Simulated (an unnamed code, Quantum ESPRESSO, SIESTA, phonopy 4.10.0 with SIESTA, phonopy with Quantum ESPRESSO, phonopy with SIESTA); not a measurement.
# LiH (Fm-3m): what a setting does to phonons from forces, part 2 of 2

Wanted: convergence of finite-displacement phonons of LiH (Fm-3m).

Quantum ESPRESSO 7.5; DFT PBE, plane waves, GBRV ultrasoft pseudopotentials (first level; the others are named where they enter).

So far, highest optical zone-centre mode (no LO-TO term) (cm⁻¹): step 5 (force constants by phonopy, Quantum ESPRESSO PBE (own cell)) 584; step 7 (from forces to phonons, basis TZP) 605; step 10 (force constants by phonopy, basis SZ) 639; step 13 (force constants by phonopy, basis SZP) 616; step 16 (from forces to phonons, basis DZ) 822.

The database entry behind the starting cell differs from later determinations by our own check (the deuteride, about 0.2 % short), so it need not match the best structure at ambient conditions.

### Step 18. Displaced cells, basis DZP

Strictly confined atomic orbitals (DZP) keep the basis small; forces then carry an error of the basis and a ripple from the real-space grid.

This step: DFT PBE, numerical atomic orbitals (DZP), PseudoDojo norm-conserving pseudopotentials converted to PSML (SIESTA 5.4.2).

The input, forces.py:

```python
import os
import numpy as np
from ase.io import read, write
from ase.units import Rydberg
from ase.calculators.siesta import Siesta
from ase.calculators.siesta.parameters import Species
from glob import glob

def calculator(label):
    return Siesta(label='siesta', directory=label, command='mpirun -n 2 siesta < PREFIX.fdf > PREFIX.out', xc='PBE', basis_set='DZP',
                  energy_shift=0.002 * Rydberg, mesh_cutoff=800 * Rydberg, spin='non-polarized', pseudo_path=os.path.abspath('pseudo'), symlink_pseudos=True,
                  species=[Species(symbol=e, basis_set='DZP', pseudopotential=e + '.psml') for e in ['Li', 'H']],
                  fdf_arguments={'kgrid.MonkhorstPack': ['8 0 0 0.0', '0 8 0 0.0', '0 0 8 0.0'], 'SCF.DM.Tolerance': 1e-6, 'MaxSCFIterations': 200, 'SCF.MustConverge': True,
                                 'ElectronicTemperature': '0.01 eV', 'SCF.Mixer.Weight': 0.2, 'SCF.Mixer.History': 8, 'Diag.ParallelOverK': True, 'PAO.Polarization.NonPerturbative': True,
                                 'Grid.CellSampling': ['0.5 0.5 0.0', '0.5 0.0 0.5', '0.0 0.5 0.5']})

forces = []
for name in sorted(glob('POSCAR-*')):
    atoms = read(name, format='vasp')
    atoms.calc = calculator(name.replace('POSCAR', 'disp'))
    forces.append(atoms.get_forces())
    print(name, 'energy', round(atoms.get_potential_energy(), 6), 'eV  largest force', round(float(abs(forces[-1]).max()), 5), 'eV/A', flush=True)
np.save('forces.npy', np.array(forces))
```

The input, POSCAR:

```
Li H 
 1.0000000000000000
    -2.0036186999999992    0.0000000000000000    2.0036186999999996
     0.0000000000000000    2.0036186999999979    2.0036186999999992
    -2.0036186999999992    2.0036186999999979    0.0000000000000000
 Li  H  
   1   1
Direct
  0.0000000000000000  0.0000000000000000  0.0000000000000000
  0.5000000000000000  0.5000000000000001  0.5000000000000000
```

The input, displace.py:

```python
import phonopy
from phonopy.interface.calculator import read_crystal_structure, write_supercells_with_displacements

cell, info = read_crystal_structure('POSCAR', interface_mode='vasp')
ph = phonopy.Phonopy(cell, supercell_matrix=[1, 1, 1], primitive_matrix='P')
ph.generate_displacements(distance=0.02)
write_supercells_with_displacements('vasp', ph.supercell, ph.supercells_with_displacements)
ph.save('phonopy_disp.yaml')
print(len(ph.supercells_with_displacements), 'displaced supercells of', len(ph.supercell), 'atoms')
```

Run with:

```console
python displace.py
python forces.py
```

The largest force component is 0.016 eV/Å.

### Step 19. From forces to phonons, basis DZP

The input, phonons.py:

```python
import numpy as np
import phonopy

ph = phonopy.load('phonopy_disp.yaml', produce_fc=False, is_nac=False)
f = np.load('forces.npy')
ph.forces = f - f.mean(axis=1, keepdims=True)
ph.produce_force_constants()
ph.symmetrize_force_constants()
ph.run_qpoints([[0, 0, 0]])
print('THz', np.round(ph.qpoints.frequencies[0], 3))
ph.set_irreps([0, 0, 0], degeneracy_tolerance=0.05)
ph.show_irreps()
```

Run with:

```console
python phonons.py
```

The highest optical mode goes from 584 cm⁻¹ in the first run to 594 cm⁻¹ in the same cell.

### Step 20. Side by side: Quantum ESPRESSO PBE GBRV ultrasoft 45 (own cell) and SIESTA PBE DZP

Numbers from this step:

```
root-mean-square difference : 10.08 cm⁻¹
largest difference          : 10.08 cm⁻¹
```

Optical modes, paired by symmetry label. Frequencies side by side, by row:

```
q (reciprocal lattice)  mode  Quantum ESPRESSO PBE GBRV ultrasoft 45 (own cell) (cm⁻¹)  SIESTA PBE DZP (cm⁻¹)
                 0 0 0     4                                                     584.1                  594.2
                 0 0 0     5                                                     584.1                  594.2
                 0 0 0     6                                                     584.1                  594.2
```

The largest difference on the solved modes is 10.1 cm⁻¹, 1.7 % of the first level's highest frequency, on a mode that goes from 584 to 594 cm⁻¹.

### Step 21. All levels side by side

Results are set side by side.

Optical modes at the zone centre, no LO-TO term. Levels:

```
                                            level  volume (Å³/atom)  highest (cm⁻¹)  median (cm⁻¹)  lowest optical (cm⁻¹)  imaginary modes
Quantum ESPRESSO PBE GBRV ultrasoft 45 (own cell)             8.044           584.1          584.1                  584.1                0
                                   SIESTA PBE TZP             8.044           605.4          605.4                  605.4                0
                                    SIESTA PBE SZ             8.044           638.8          638.8                  638.8                0
                                   SIESTA PBE SZP             8.044             616            616                    616                0
                                    SIESTA PBE DZ             8.044           821.8          821.8                  821.8                0
                                   SIESTA PBE DZP             8.044           594.2          594.2                  594.2                0
```

The highest mode spans 584.1 to 821.8 cm⁻¹ over the rows.

### Step 22. Outcome

```json
{
  "space group after relaxation": "Fm-3m",
  "highest and lowest optical mode, Quantum ESPRESSO PBE GBRV ultrasoft 45 (own cell)": "584 and 584 cm⁻¹",
  "highest and lowest optical mode, SIESTA PBE TZP": "605 and 605 cm⁻¹",
  "highest and lowest optical mode, SIESTA PBE SZ": "639 and 639 cm⁻¹",
  "highest and lowest optical mode, SIESTA PBE SZP": "616 and 616 cm⁻¹",
  "highest and lowest optical mode, SIESTA PBE DZ": "822 and 822 cm⁻¹",
  "highest and lowest optical mode, SIESTA PBE DZP": "594 and 594 cm⁻¹",
  "highest optical zone-centre mode (no LO-TO term) (first level)": "584.1 cm⁻¹"
}
```

What this shows: No other member holds the modes within 6 cm⁻¹ of SIESTA PBE TZP; the nearest moves one by 10.6 cm⁻¹, so the series doesn't show convergence. Against the plane-wave reference SIESTA PBE TZP misses by 3.6 % of its highest frequency (root mean square), an offset that the series doesn't resolve (program, basis, potentials); SIESTA PBE DZP comes nearer, at 1.7 %. With Quantum ESPRESSO PBE the optical modes of LiH at the zone centre lie at 584 cm⁻¹, so it is stable at Γ. Without the LO-TO term the highest polar mode is the transverse one. No row of the table has an imaginary mode at the zone centre; other wavevectors were not solved. All members share one cell. These are harmonic frequencies at zero temperature: anharmonic shifts and linewidths and thermal expansion are left out.

[Host names and launcher messages were left out of these logs when they were recorded.]

[Logs are printed without paths, hosts, clocks, repeated set-up lines and the standing remarks that a program may print on its own settings, such as how far it seeks lower states.]

[Hosts, paths, dates, database ids (printed as entryN), source tags and the programs' standing remarks are cut or masked in the printed files.]
